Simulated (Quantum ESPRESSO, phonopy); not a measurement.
# Cubic boron nitride: extrapolating the thermal expansion to 800 K and 200 K, and the cooling strain from 600 to 300 K

Cubic boron nitride, the hard zinc-blende form and not the layered hexagonal one, is bonded to metals and ceramics in cutting tools. Joints made hot are stressed on cooling, because the partners shrink by different amounts. The designer needs the shrinkage of the nitride and often has expansion coefficients at only a few temperatures.

Here the coefficient of volume expansion α_V is known from 300 to 600 K. What do a two-term and a three-term law predict at 800 K, what does the three-term law give at 200 K, and how much does the crystal shrink between 600 and 300 K?

| quantity | symbol | value | unit | origin |
| --- | --- | --- | --- | --- |
| upper withheld temperature | T^* | 800 | K | setting of the series |
| α_V at 300 K (from the table) | α_300 | 5.99 | 10⁻⁶/K | computed [1] |
| α_V at 400 K (from the table) | α_400 | 9.53 | 10⁻⁶/K | computed [1] |
| α_V at 600 K (from the table) | α_600 | 14.16 | 10⁻⁶/K | computed [1] |

[1] Computed: Quantum ESPRESSO runs, post-processed by phonopy 4.10.0, DFT PBE, scalar-relativistic, plane waves, GBRV ultrasoft pseudopotentials.

## A student's solution for the strain (contains a mistake)

> The crystal is cubic, so the linear strain is a third of the volume strain. With the coefficient at 300 K and a temperature change of 300 K,
>
> Δl/l = 5.99×10⁻⁶ × 300 / 3 = 0.0599 %

*The rest is the tutor's commentary.*

## The coefficient rises over the interval

The factor of one third is right, but the room-temperature coefficient has been used throughout. The data show the fault: α_V is already 9.53×10⁻⁶/K at 400 K and 14.16×10⁻⁶/K at 600 K. The student took the smallest value in the interval, so the result can only be a lower bound. The strain needs an integral, and the integral needs a law for α_V(T).

## From lattice vibrations to the expansion law

In the quasi-harmonic approximation each mode is harmonic, with a frequency ω that depends on volume only. Its entropy s is then a function of ω/T, so its heat capacity is

c = T ∂s/∂T = −ω ∂s/∂ω

With the mode's Grüneisen parameter γᵢ = −(V/ω) dω/dV,

∂s/∂V = (∂s/∂ω)(dω/dV) = γᵢc/V

Summing over modes, with γ the mean weighted by heat capacity, and using (∂P/∂T)_V = (∂S/∂V)_T gives

α_V = (1/B)(∂P/∂T)_V = γC_V/(BV)

Here B is the isothermal bulk modulus, and C_V and V refer to one mole of atoms. For one mode with x = ħω/kT,

c/k = [(x/2)/sinh(x/2)]² = 1 − x²/12 + x⁴/240 − …

Debye's spectrum, with mode density proportional to ω² up to kθ/ħ, has a mean x² of 3θ²/5T². Cutting the series after its first correction, which requires T above about θ/2, gives

C_V = 3R[1 − θ²/(20T²)]

If γ/(BV) is constant, the two-term law follows:

α_V = α_∞ − a₂/T²

As the crystal expands, BV falls and γ drifts. To first order the prefactor 3Rγ/(BV) becomes a₀ + a₁T. Dropping the small cross term in 1/T leaves

α_V = a₀ + a₁T − a₂/T²

## The straight line in 1/T²

Let X = 10⁶/T², with T in kelvin. All coefficients α_V below are in 10⁻⁶/K.

Fitted rows; u = X less its mean, w = α_V less its mean; the sums of the last two columns are S_xx and S_xy (computed: Quantum ESPRESSO runs, post-processed by phonopy 4.10.0, DFT PBE, scalar-relativistic, plane waves, GBRV ultrasoft pseudopotentials):

| T (K) | X | α_V (10⁻⁶/K) | u | w | u² | u·w |
| --- | --- | --- | --- | --- | --- | --- |
| 300 | 11.111 | 5.99 | 5.0763 | −4.485 | 25.769 | −22.767 |
| 400 | 6.250 | 9.53 | 0.2153 | −0.945 | 0.046 | −0.203 |
| 500 | 4.000 | 12.22 | −2.0347 | 1.745 | 4.140 | −3.551 |
| 600 | 2.778 | 14.16 | −3.2567 | 3.685 | 10.606 | −12.001 |
| sum | 24.139 | 41.90 |  |  | 40.561 | −38.522 |
| mean | 6.0347 | 10.475 |  |  |  |  |

Minimising Σ(w − bu)² gives the slope, and the line passes through the means:

b = S_xy/S_xx = −38.522/40.561 = −0.950

α_∞ = 10.475 + 0.950 × 6.0347 = 16.208

Residuals of the line, α_V less (intercept + slope × X) (arithmetic):

| X | α_V | line | residual |
| --- | --- | --- | --- |
| 11.111 | 5.99 | 5.653 | 0.337 |
| 6.250 | 9.53 | 10.270 | −0.740 |
| 4.000 | 12.22 | 12.408 | −0.188 |
| 2.778 | 14.16 | 13.569 | 0.591 |

The residuals are positive at both ends and negative between, so the points form a curve that bends upwards. Squaring the residuals, adding them, dividing by n − 2 = 2 and taking the root gives the scatter s = 0.72.

At T∗ = 800 K:

X∗ = 10⁶/800² = 1.562

α∗₂ = 16.208 − 0.950 × 1.562 = 14.72

The standard error of a prediction combines the scatter of one value, of the mean, and of the slope acting over the distance from the mean:

σ_pred = s √[1 + 1/n + (X∗ − X̄)²/S_xx]

σ_pred = 0.72 × √[1 + 1/4 + 0.4932] = 0.95

Since the residuals are systematic, this is a guide without a confidence level.

## Three rows for three coefficients

Write c₂ = −a₂/10⁶. Subtracting rows removes a₀:

α₄₀₀ − α₃₀₀ = 3.540 = 100a₁ + c₂(6.250 − 11.111)

α₆₀₀ − α₄₀₀ = 4.630 = 200a₁ + c₂(2.778 − 6.250)

Twice the first less the second removes a₁:

c₂ = (7.080 − 4.630) / [2 × (6.250 − 11.111) − (2.778 − 6.250)] = −0.3920

a₁ = [4.630 + 0.3920 × (2.778 − 6.250)] / 200 = 0.0163 per K

a₀ = 9.53 − 0.0163 × 400 + 0.3920 × 6.250 = 5.460

The predictions are

α∗₃ = 5.460 + 0.0163 × 800 − 0.3920 × 1.562 = 17.89

α₃(200 K) = 5.460 + 0.0163 × 200 − 0.3920 × 25 = −1.08

## The strain as an integral

Between T₁ = 300 K and T₂ = 600 K,

Δl/l = ⅓∫α_V dT = ⅓[a₀(T₂ − T₁) + a₁(T₂² − T₁²)/2 + a₂(1/T₂ − 1/T₁)]

The first two terms give 5.460 × 300 + 0.0163 × (600² − 300²)/2 = 3838, in units of 10⁻⁶. Hence

Δl/l = ⅓ × 10⁻⁶ × [3838 − 0.3920 × 10⁶ × (1/300 − 1/600)] = 0.106 %

This replaces the student's 0.0599 %, which is too small. The crystal shrinks by 0.106 % on cooling. In a joint, the strain to be accommodated is the difference between this and the partner's shrinkage.

## What the withheld temperatures show

| quantity | this estimate | held against | unit | estimate less reference |
| --- | --- | --- | --- | --- |
| α_V at 800 K, two-term law | 14.72 | 16.59 (a) | 10⁻⁶/K | −1.87 (−11.3 %) |
| the same, three-term law | 17.89 | 16.59 (a) | 10⁻⁶/K | +1.3 (+7.8 %) |
| α_V at 200 K, three-term law | −1.08 | 2.27 (a) | 10⁻⁶/K | −3.35 |

(a) Full calculation of the withheld temperature, by Quantum ESPRESSO runs, post-processed by phonopy 4.10.0, DFT PBE, scalar-relativistic, plane waves, GBRV ultrasoft pseudopotentials.

The references are quasi-harmonic values from the same computed series, so they test the form of the laws. The two-term law misses at 800 K by about two standard errors. The three-term law comes closer there, on the other side, but at 200 K it gives a contraction on heating where the full calculation gives expansion.

Further members of the series point to the cause.

Further members of the series, neither fitted nor withheld (outside the fitted range) (computed: Quantum ESPRESSO runs, post-processed by phonopy 4.10.0, DFT PBE, scalar-relativistic, plane waves, GBRV ultrasoft pseudopotentials):

| T (K) | α_V (10⁻⁶/K) |
| --- | --- |
| 100 | 0.26 |
| 700 | 15.56 |
| 900 | 17.37 |
| 1000 | 17.96 |
| 1100 | 18.42 |
| 1200 | 18.78 |

At 300 K the coefficient is less than a third of its value at 1200 K. The heat capacity is still far from 3R, as expected for light atoms held by stiff bonds, and a series cut after one correction is being used too cold.

The fitted a₁ is therefore mostly not the drift of γ/(BV). From 1100 to 1200 K the computed coefficient rises by only 0.36, or 0.0036 per K. The heat capacity still contributes to that rise, so a steady drift must be smaller still, less than a quarter of the fitted 0.0163. The rest of a₁ stands in for omitted terms, the first of which is positive and goes as 1/T⁴. That term also bends the points upwards in X and leaves the straight line too low at 800 K.

This first omitted term, taken alone, already gives the signs of the three-term misses. Let D be a₄/T⁴ (a₄ > 0) less the three-term expression that matches it at 300, 400 and 600 K. Then T⁴D contains only the powers 0, 2, 4 and 5 of T, so by Descartes' rule it has no other positive zeros. D is positive at low temperature and changes sign at each match. The law must be too low below 300 K and too high above 600 K, as found. Within the fitted range it is slightly high up to 400 K and slightly low beyond, so these errors partly cancel in the strain.

More terms would not rescue 200 K. The series converges only for x < 2π, since sinh(x/2) vanishes at x = 2πi, and at 200 K the stiffest optical modes of this crystal lie beyond that limit. The full heat-capacity function is needed there. The three-term law is fit for interpolation between 300 and 600 K, and its steady rise makes it unsafe far above.

## The input that limits the strain

The mean coefficient over the interval is a weighted sum of the three rows. The weights must reproduce the means of 1, T and 1/T²:

w₁ + w₂ + w₃ = 1

300w₁ + 400w₂ + 600w₃ = (300 + 600)/2

w₁/300² + w₂/400² + w₃/600² = 1/(300 × 600)

The solution is w₁ = 1/18, w₂ = 2/3 and w₃ = 5/18. The value at 400 K therefore matters most: changing it alone by 10 % changes the strain by about 6 %. The student's chosen value, at 300 K, matters least.

An error common to all rows passes to the strain in full proportion. If all were wrong by a tenth, for instance, Δl/l would be off by about 0.01 %. The PBE functional tends to make B and the frequencies too low, and both raise α_V, so the shrinkage of a real crystal is more likely below 0.106 % than above it.

Measured cost of this study's runs, whether or not they are used above (Quantum ESPRESSO's pw.x, PBE, BN, 2 atoms, k-mesh 12×12×12, cutoff 45 Ry), all on 8 MPI ranks of Arm Neoverse N1, shared host:

| run | runs | wall time |
| --- | --- | --- |
| cell relaxation | 1 | 5.7 s |
| SCF | 7 | 2.2 to 2.7 s each |

[Starting structures of one or more of these runs were taken from the Materials Project.]

[This study's Quantum ESPRESSO runs used version 7.5.]
